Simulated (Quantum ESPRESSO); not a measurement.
# CaSi2 (R-3m): zone-centre phonons

Which modes does CaSi2 (R-3m) have at the zone centre?

Method: DFT LDA, scalar-relativistic, plane waves, PseudoDojo norm-conserving pseudopotentials, in Quantum ESPRESSO 7.5.

## Step 1: Set-up

Symmetry: R-3m, No. 166, trigonal system. Conventional cell: a = 3.838 Å, b = 3.838 Å, c = 15.836 Å, α = 90.00°, β = 90.00°, γ = 120.00°. Ca has 8 Si at 3.10 to 3.12 Å nearest. Nearest to Si lie 3 Si at 2.41 Å and 4 Ca at 3.10 to 3.12 Å. Farther neighbours are not listed.

## Step 2: A first look

Before anything dear is run, a loose run with smearing shows whether this is a metal and how far the cell is from rest.

Input file probe.in:

```
 &control
    calculation='scf',
    prefix='x',
    outdir='./tmp',
    pseudo_dir='./pseudo',
    tprnfor=.true.,
    tstress=.true.,
    verbosity='high',
 /
 &system
    ibrav=0,
    nat=3,
    ntyp=2,
    ecutwfc=72.0,
    occupations='smearing',
    smearing='gaussian',
    degauss=0.01,
 /
 &electrons
    conv_thr=1.0d-07,
    mixing_beta=0.7,
    electron_maxstep=100,
 /
ATOMIC_SPECIES
 Ca     40.0780  Ca.upf
 Si     28.0850  Si.upf
CELL_PARAMETERS angstrom
     1.919130734    1.108010646    5.278513290
    -1.919130734    1.108010646    5.278513290
     0.000000000   -2.216021292    5.278513290
ATOMIC_POSITIONS crystal
 Ca     0.000000000   0.000000000   0.000000000
 Si     0.803160450   0.803160450   0.803160450
 Si     0.196839550   0.196839550   0.196839550
K_POINTS automatic
 6 6 6 0 0 0
```

Started as:

```sh
$ OMP_NUM_THREADS=1 mpirun -n 4 pw.x -nk 4 -in probe.in > probe.out
```

What it wrote:

```text
[banners, grids, parts of the stress and lines that vanish by symmetry left out]
Program PWSCF v.7.5
     Message from routine setup:
     using ibrav=0 with symmetry is DISCOURAGED, use correct ibrav instead
[...]
kinetic-energy cutoff     =      72.0000  Ry
     charge density cutoff     =     288.0000  Ry
     scf convergence threshold =      1.0E-07
[...]
Exchange-correlation= SLA  PW   NOGX NOGC
                           (   1   4   0   0   0   0   0)
[...]
12 Sym. Ops., with inversion, found
[...]
(     0          1          0      )
                  (     0          0          1      )
[...]
(  0.0000000  1.0000000 -0.0000000 )
                  ( -0.0000000 -0.0000000  1.0000000 )
[...]
(    -1          0          0      )
                  (     0          0         -1      )
[...]
( -0.8660254 -0.5000000 -0.0000000 )
                  ( -0.0000000  0.0000000  1.0000000 )
[...]
number of k points=    32  Gaussian smearing, width (Ry)=  0.0100
[...]
c_bands:  2 eigenvalues not converged
     c_bands:  1 eigenvalues not converged
[...]
End of self-consistent calculation
[...]
the Fermi energy is     7.1444 ev
!    total energy              =     -94.49225825 Ry
[...]
convergence has been achieved in   8 iterations
[...]
atom    1 type  1   force =     0.00000000    0.00000000   -0.00000000
     atom    2 type  2   force =     0.00000000    0.00000000    0.00129203
     atom    3 type  2   force =     0.00000000   -0.00000000   -0.00129203
[...]
Total force =     0.001827     Total SCF correction =     0.000027
[...]
total   stress  (Ry/bohr**3)                   (kbar)     P=      -34.47
[...]
XML data file, charge density, pseudopotentials, collected wavefunctions

   JOB DONE.
```

Wall time 18 s (4 MPI ranks of Intel Xeon Platinum 8375C at 2.90GHz (Ice Lake), shared host); 71 s of CPU time.

Read from the output:

| Quantity | Value |
| --- | --- |
| volume per atom | 22.45 Å³ |
| pressure | -3.448 GPa |
| gap on the k-mesh | 0 eV |

No gap opens on this mesh, so smearing is kept; the start stands at -3.4 GPa.

## Step 3: Relaxation

The relaxation runs at a cutoff a fifth above that of the response, since stress converges more slowly with the basis than frequencies do. Forces and stress are brought to rest with tight thresholds.

Input file relax.in:

```
 &control
    calculation='vc-relax',
    prefix='x',
    outdir='./tmp',
    pseudo_dir='./pseudo',
    tprnfor=.true.,
    tstress=.true.,
    forc_conv_thr=2.0d-05,
    etot_conv_thr=1.0d-07,
    nstep=40,
 /
 &system
    ibrav=0,
    nat=3,
    ntyp=2,
    ecutwfc=86,
    occupations='smearing',
    smearing='mv',
    degauss=0.02,
 /
 &electrons
    conv_thr=1.0d-11,
    mixing_beta=0.7,
    electron_maxstep=100,
 /
 &ions
 /
 &cell
    press_conv_thr=0.2,
 /
ATOMIC_SPECIES
 Ca     40.0780  Ca.upf
 Si     28.0850  Si.upf
CELL_PARAMETERS angstrom
     1.919130734    1.108010646    5.278513290
    -1.919130734    1.108010646    5.278513290
     0.000000000   -2.216021292    5.278513290
ATOMIC_POSITIONS crystal
 Ca     0.000000000   0.000000000   0.000000000
 Si     0.803160450   0.803160450   0.803160450
 Si     0.196839550   0.196839550   0.196839550
K_POINTS automatic
 12 12 12 0 0 0
```

Started as:

```sh
$ OMP_NUM_THREADS=1 mpirun -n 4 pw.x -nk 4 -in relax.in > relax.out
```

What it wrote:

```text
[banners, grids, parts of the stress and lines that vanish by symmetry left out]
[banner, memory and clock lines left out]
Program PWSCF v.7.5

[...]
kinetic-energy cutoff     =      86.0000  Ry
     charge density cutoff     =     344.0000  Ry
     scf convergence threshold =      1.0E-11
[...]
energy convergence thresh.=      1.0E-07
     force convergence thresh. =      2.0E-05
     press convergence thresh. =      2.0E-01
     Exchange-correlation= SLA  PW   NOGX NOGC
                           (   1   4   0   0   0   0   0)
[...]
12 Sym. Ops., with inversion, found
[...]
number of k points=   189  Marzari-Vanderbilt smearing, width (Ry)=  0.0200
[...]
c_bands:  1 eigenvalues not converged
     c_bands:  1 eigenvalues not converged
     c_bands:  1 eigenvalues not converged
     c_bands:  1 eigenvalues not converged
[...]
End of self-consistent calculation
[...]
the Fermi energy is     7.1356 ev
!    total energy              =     -94.49402708 Ry
[...]
convergence has been achieved in  11 iterations
[...]
atom    1 type  1   force =     0.00000000    0.00000000    0.00000000
     atom    2 type  2   force =     0.00000000   -0.00000000   -0.00179753
     atom    3 type  2   force =    -0.00000000   -0.00000000    0.00179753
     Total force =     0.002542     Total SCF correction =     0.000001
[...]
total   stress  (Ry/bohr**3)                   (kbar)     P=      -34.40
[...]
number of bfgs steps    =   0
[...]
CELL_PARAMETERS (angstrom)
[...]
ATOMIC_POSITIONS (crystal)
Ca               0.0000000000        0.0000000000       -0.0000000000
Si               0.8031003818        0.8031003818        0.8031003818
Si               0.1968996182        0.1968996182        0.1968996182
[...]
New effective cutoffs (rho, wfc):  348.25   87.11
[...]
End of self-consistent calculation
[...]
the Fermi energy is     7.2937 ev
!    total energy              =     -94.49562053 Ry
[...]
convergence has been achieved in   6 iterations
[...]
atom    1 type  1   force =    -0.00000000   -0.00000000    0.00000000
     atom    2 type  2   force =     0.00000000    0.00000000   -0.00338649
     atom    3 type  2   force =    -0.00000000   -0.00000000    0.00338649
     Total force =     0.004789     Total SCF correction =     0.000000
[...]
total   stress  (Ry/bohr**3)                   (kbar)     P=      -23.96
[...]
number of bfgs steps    =   1
[...]
CELL_PARAMETERS (angstrom)
[...]
ATOMIC_POSITIONS (crystal)
Ca              -0.0000000000        0.0000000000        0.0000000000
[...]
New effective cutoffs (rho, wfc):  354.70   88.81
[...]
End of self-consistent calculation
[...]
the Fermi energy is     7.5253 ev
!    total energy              =     -94.49692037 Ry
[...]
convergence has been achieved in   6 iterations
[...]
atom    1 type  1   force =    -0.00000000    0.00000000    0.00000000
     atom    2 type  2   force =    -0.00000000    0.00000000   -0.00470273
     atom    3 type  2   force =    -0.00000000   -0.00000000    0.00470273
     Total force =     0.006651     Total SCF correction =     0.000000
[...]
total   stress  (Ry/bohr**3)                   (kbar)     P=       -7.54
[...]
number of bfgs steps    =   2
[...]
total   stress  (Ry/bohr**3)                   (kbar)     P=        0.03
[...]
number of bfgs steps    =   6
[...]
the Fermi energy is     7.6326 ev
!    total energy              =     -94.49720196 Ry
[...]
convergence has been achieved in   7 iterations
[...]
Total force =     0.000295     Total SCF correction =     0.000000
[...]
total   stress  (Ry/bohr**3)                   (kbar)     P=       -0.02
[...]
number of bfgs steps    =   7
[...]
the Fermi energy is     7.6327 ev
!    total energy              =     -94.49720238 Ry
[...]
convergence has been achieved in   7 iterations
[...]
Total force =     0.000190     Total SCF correction =     0.000000
[...]
total   stress  (Ry/bohr**3)                   (kbar)     P=       -0.03
[...]
number of bfgs steps    =   8
[...]
New effective cutoffs (rho, wfc):  360.09   90.23
[...]
the Fermi energy is     7.6330 ev
!    total energy              =     -94.49720256 Ry
[...]
convergence has been achieved in   7 iterations
[...]
atom    2 type  2   force =    -0.00000000   -0.00000000    0.00000884
     atom    3 type  2   force =     0.00000000    0.00000000   -0.00000884
     Total force =     0.000012     Total SCF correction =     0.000000
[...]
total   stress  (Ry/bohr**3)                   (kbar)     P=       -0.01
[...]
number of bfgs steps    =   9
[...]
small trust_radius: resetting bfgs history
[...]
CELL_PARAMETERS (angstrom)
[...]
ATOMIC_POSITIONS (crystal)
[...]
New effective cutoffs (rho, wfc):  360.09   90.23
[...]
End of self-consistent calculation
[...]
the Fermi energy is     7.6331 ev
!    total energy              =     -94.49720256 Ry
[...]
convergence has been achieved in   3 iterations
[...]
atom    1 type  1   force =    -0.00000000    0.00000000    0.00000000
     atom    2 type  2   force =    -0.00000000    0.00000000    0.00000591
     atom    3 type  2   force =     0.00000000   -0.00000000   -0.00000591
     Total force =     0.000008     Total SCF correction =     0.000000
[...]
total   stress  (Ry/bohr**3)                   (kbar)     P=       -0.00
[...]
bfgs converged in  11 scf cycles and  10 bfgs steps
[...]
End of BFGS Geometry Optimization
     Final enthalpy           =     -94.4972025604 Ry
     File ./tmp/x.bfgs deleted, as requested
[...]
CELL_PARAMETERS (angstrom)
[...]
ATOMIC_POSITIONS (crystal)
[...]
Si               0.8020688682        0.8020688682        0.8020688682
Si               0.1979311318        0.1979311318        0.1979311318
[...]
Final scf calculation at the relaxed structure.
[...]
kinetic-energy cutoff     =      86.0000  Ry
     charge density cutoff     =     344.0000  Ry
     scf convergence threshold =      1.0E-13
[...]
press convergence thresh. =      2.0E-01
     Exchange-correlation= SLA  PW   NOGX NOGC
                           (   1   4   0   0   0   0   0)
[...]
12 Sym. Ops., with inversion, found
[...]
number of k points=   189  Marzari-Vanderbilt smearing, width (Ry)=  0.0200
[...]
c_bands:  1 eigenvalues not converged
     c_bands:  1 eigenvalues not converged
[...]
End of self-consistent calculation
[...]
the Fermi energy is     7.6331 ev
!    total energy              =     -94.49719935 Ry
[...]
convergence has been achieved in  12 iterations
[...]
atom    1 type  1   force =     0.00000000    0.00000000    0.00000000
     atom    2 type  2   force =    -0.00000000    0.00000000    0.00000586
     atom    3 type  2   force =     0.00000000   -0.00000000   -0.00000586
     Total force =     0.000008     Total SCF correction =     0.000000
[...]
total   stress  (Ry/bohr**3)                   (kbar)     P=       -0.01
[...]
XML data file, charge density, pseudopotentials, collected wavefunctions
```

The job ended after 20 min (4 MPI ranks; 79 min of CPU time).

Step by step:

```
step  energy less that of the first step (eV)  largest force (eV/Å)  pressure (GPa)  volume (Å³)
   1                                   0.0000                0.0462           -3.44        67.35
   2                                  -0.0217                0.0871           -2.40        66.17
   3                                  -0.0394                0.1209           -0.75        64.49
   4                                  -0.0423                0.1026            0.14        63.62
   5                                  -0.0427                0.0705            0.14        63.58
   6                                  -0.0431                0.0187            0.06        63.61
   7                                  -0.0432                0.0051            0.00        63.63
   8                                  -0.0432                0.0054            0.00        63.63
   9                                  -0.0432                0.0034            0.00        63.63
  10                                  -0.0432                0.0002            0.00        63.63
  11                                  -0.0432                0.0002            0.00        63.63
  12                                  -0.0432                0.0002            0.00        63.63
```

```
conventional cell, symmetrised  before   after  change
                         a (Å)   3.838   3.776  -1.6 %
                         b (Å)   3.838   3.776  -1.6 %
                         c (Å)  15.836  15.458  -2.4 %
              volume (Å³/atom)   22.45   21.21  -5.5 %
```

The atoms that moved most (Å, as changes of fractional coordinates times the final cell):

```
atom     dx     dy      dz  length
 Si2  0.000  0.000  -0.017   0.017
 Si3  0.000  0.000   0.017   0.017
```

Final coordinates:

```cif
data_structure
_symmetry_space_group_name_H-M 'P 1'
_symmetry_Int_Tables_number 1
_cell_length_a 5.5951
_cell_length_b 5.5951
_cell_length_c 5.5951
_cell_angle_alpha 39.444
_cell_angle_beta 39.444
_cell_angle_gamma 39.444
_cell_volume 63.63
loop_
_atom_site_label
_atom_site_type_symbol
_atom_site_fract_x
_atom_site_fract_y
_atom_site_fract_z
_atom_site_occupancy
Ca1 Ca 0.00000 0.00000 0.00000 1
Si2 Si 0.80207 0.80207 0.80207 1
Si3 Si 0.19793 0.19793 0.19793 1
```

The last row of the table of steps is pw.x's closing run on a basis chosen anew for the final cell, so its energy can jump.

Read from the output:

* volume per atom: 21.21 Å³
* pressure: -0.001 GPa

The volume changes by -5.5 % from the cell with which this run began.

## Step 4: Ground state

The response is built on this ground state, so it is converged far tighter than an energy would need. Smearing stays on, as the first look found no gap above 0.3 eV.

Input file scf.in:

```
 &control
    calculation='scf',
    prefix='x',
    outdir='./tmp',
    pseudo_dir='./pseudo',
    tprnfor=.true.,
    tstress=.true.,
 /
 &system
    ibrav=0,
    nat=3,
    ntyp=2,
    ecutwfc=72.0,
    occupations='smearing',
    smearing='mv',
    degauss=0.02,
 /
 &electrons
    conv_thr=1.0d-12,
    mixing_beta=0.7,
    electron_maxstep=100,
 /
ATOMIC_SPECIES
 Ca     40.0780  Ca.upf
 Si     28.0850  Si.upf
CELL_PARAMETERS angstrom
     1.888101742    1.090096049    5.152832021
    -1.888101742    1.090096049    5.152832021
     0.000000000   -2.180192099    5.152832021
ATOMIC_POSITIONS crystal
 Ca     0.000000000   0.000000000   0.000000000
 Si     0.802068868   0.802068868   0.802068868
 Si     0.197931132   0.197931132   0.197931132
K_POINTS automatic
 12 12 12 0 0 0
```

Started as:

```sh
$ OMP_NUM_THREADS=1 mpirun -n 4 pw.x -nk 4 -in scf.in > scf.out
```

What it wrote:

```text
[banners, grids, parts of the stress and lines that vanish by symmetry left out]
[banner, memory and clock lines left out]
Program PWSCF v.7.5

[...]
kinetic-energy cutoff     =      72.0000  Ry
     charge density cutoff     =     288.0000  Ry
     scf convergence threshold =      1.0E-12
[...]
Exchange-correlation= SLA  PW   NOGX NOGC
                           (   1   4   0   0   0   0   0)
[...]
12 Sym. Ops., with inversion, found
[...]
number of k points=   189  Marzari-Vanderbilt smearing, width (Ry)=  0.0200
[...]
c_bands:  1 eigenvalues not converged
     c_bands:  1 eigenvalues not converged
     c_bands:  1 eigenvalues not converged
     c_bands:  1 eigenvalues not converged
     c_bands:  1 eigenvalues not converged
[...]
c_bands:  1 eigenvalues not converged
     c_bands:  1 eigenvalues not converged
[...]
End of self-consistent calculation
[...]
the Fermi energy is     7.6331 ev
!    total energy              =     -94.49717822 Ry
[...]
convergence has been achieved in  12 iterations
[...]
atom    1 type  1   force =     0.00000000    0.00000000    0.00000000
     atom    2 type  2   force =    -0.00000000   -0.00000000    0.00000493
     atom    3 type  2   force =     0.00000000    0.00000000   -0.00000493
     Total force =     0.000007     Total SCF correction =     0.000000
[...]
total   stress  (Ry/bohr**3)                   (kbar)     P=       -0.02
[...]
XML data file, charge density, pseudopotentials, collected wavefunctions
```

Elapsed: 1.8 min, on 4 MPI ranks; 7.1 min of CPU time.

Read from the output:

```yaml
pressure: -0.002 GPa
```

The cell stands at -0.002 GPa, close enough for phonons.

[end of part 1 of 2]

[Host names and launcher messages were left out of these logs when they were recorded.]

[Logs are printed without paths, hosts, clocks, repeated set-up lines and the standing remarks that a program may print on its own settings, such as how far it seeks lower states.]

[Hosts, paths, dates, database ids (printed as entryN), source tags and the programs' standing remarks are cut or masked in the printed files.]
